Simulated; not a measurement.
Entries from a set of simulations; values are calculated unless marked as measured.

```xyz
2
Lattice="3.592 0.000 0.000 -1.796 3.111 0.000 0.000 0.000 5.561" Properties=species:S:1:pos:R:3 pbc="T T T" subject="Which settings matter for the resistivity of Ho (P6_3/mmc)" method="DFT PBE, scalar-relativistic, plane waves, norm-conserving pseudopotentials, 4f of the trivalent lanthanide in the core" program="unnamed code" settings_of_one_run="cutoff 680.285 eV, 12×12×6 k-mesh, Methfessel-Paxton occupations, smearing width 0.2 eV, 12×12×8 scattering mesh, 3×3×2 q-mesh" cost="17 runs, 29 min in all on 4 threads of Arm Neoverse V2, shared host (the runs of this entry)" notes="This run has no spin polarisation, although Ho can carry a moment. The resistivity is not converged: the component that moves most changes by 43 % between the two finest meshes at 300 K. Spin-disorder or residual scattering, left out here, can add to the phonon part. At 800 K the mean free path from ρℓ/ρ falls to about 0.76 nm in the direction where it is shortest, a few atomic spacings, where real metals begin to saturate below the Boltzmann values. In the run quoted no mode is imaginary at the wavevectors of the 3×3×2 mesh; another run of the session found or stopped at an imaginary mode. Only scattering by harmonic phonons counts; impurities, grain boundaries and thermal expansion are left out." run="PBE, q 3×3×2, k 12×12×6, scattering 12×12×8 (k mesh 12×12×6)" coupling_constant_lambda="0.657" log_mean_phonon_energy_omega_log="8.41 meV" states_at_the_fermi_level="1.67 states/eV/spin/cell" resistivity_at_300_k="62.0, 62.0, 35.1 μΩ cm (xx, yy, zz)" drude_plasma_energy="3.73, 3.73, 4.93 eV (xx, yy, zz)" resistivity_times_mean_free_path="13.4, 13.4, 7.18 × 10⁻¹⁶ Ω m² (xx, yy, zz)" change_between_its_two_finest_scattering_meshes="λ 0 %, resistivity at 300 K 43 %" time_of_that_run="4.6 min"
Ho    0.000    2.074    1.390
Ho    1.796    1.037    4.171
```

[Logs are printed without paths, hosts, clocks, repeated set-up lines and the standing remarks that a program may print on its own settings, such as how far it seeks lower states.]

[Hosts, paths, dates, database ids (printed as entryN), source tags and the programs' standing remarks are cut or masked in the printed files.]
